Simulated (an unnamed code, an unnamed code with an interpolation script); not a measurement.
An input for the unnamed code (In2S3 (R-3c)):

```yaml
crystal:
  lattice:
    - [3.2805, 1.8939975581, 5.8566666667]
    - [-3.2805, 1.8939975581, 5.8566666667]
    - [0.0, -3.7879951162, 5.8566666667]
  atoms:
    - { symbol: In, position: [0.355, 0.355, 0.355] }
    - { symbol: In, position: [0.145, 0.145, 0.145] }
    - { symbol: In, position: [0.645, 0.645, 0.645] }
    - { symbol: In, position: [0.855, 0.855, 0.855] }
    - { symbol: S, position: [0.56, 0.94, 0.25] }
    - { symbol: S, position: [0.25, 0.56, 0.94] }
    - { symbol: S, position: [0.94, 0.25, 0.56] }
    - { symbol: S, position: [0.44, 0.06, 0.75] }
    - { symbol: S, position: [0.75, 0.44, 0.06] }
    - { symbol: S, position: [0.06, 0.75, 0.44] }
kpoints:
  mp_grid: { grid: [4, 4, 4] }
  band_path:
    path:
      - [[0.0, 0.0, 0.0], [0.5, 0.5, 0.5], [0.76361186, 0.23638814, 0.5]]
      - [[0.5, -0.23638814, 0.23638814], [0.5, 0.0, 0.0], [0.0, 0.0, 0.0], [0.36819407, -0.36819407, 0.0]]
      - [[0.63180593, 0.0, 0.36819407], [0.5, 0.0, 0.5], [0.0, 0.0, 0.0]]
    npoints: 10
hamiltonian:
  xc: hse06
scf:
  occupations: { method: fixed }
  n_extra_bands: 7
output:
  eigenvalues: true
```

```sh
dft run input.yaml --threads 16 --pin off --max-ram 64512MiB --backend cuda --events-out ev --progress --plain --runs-dir out --devices 1 --max-vram 78GiB
```

How long will it take on 1 × NVIDIA GB200 (shared by 2 runs) with 16 threads of Arm Neoverse V2, shared host, and how much memory?

It took 2.2 min; on shared hardware allow 67 s to 4.5 min. Peak host memory was 2.0 GiB. The sizes that set the cost: 4243 plane waves a state, 13 irreducible k points and 13 SCF cycles.

Exact exchange couples every pair of k points and filled bands, so it costs far more than a semilocal run.

[Paths, hosts, dates, memory and timing lines, banners, echoed tables and standing remarks are left out of the program output.]

[Logs are printed without paths, hosts, clocks, repeated set-up lines and the standing remarks that a program may print on its own settings, such as how far it seeks lower states.]

[Runs of the session that timed out or met a known fault of the program may be left out.]

[Hosts, paths, dates, database ids (printed as entryN), source tags and the programs' standing remarks are cut or masked in the printed files.]
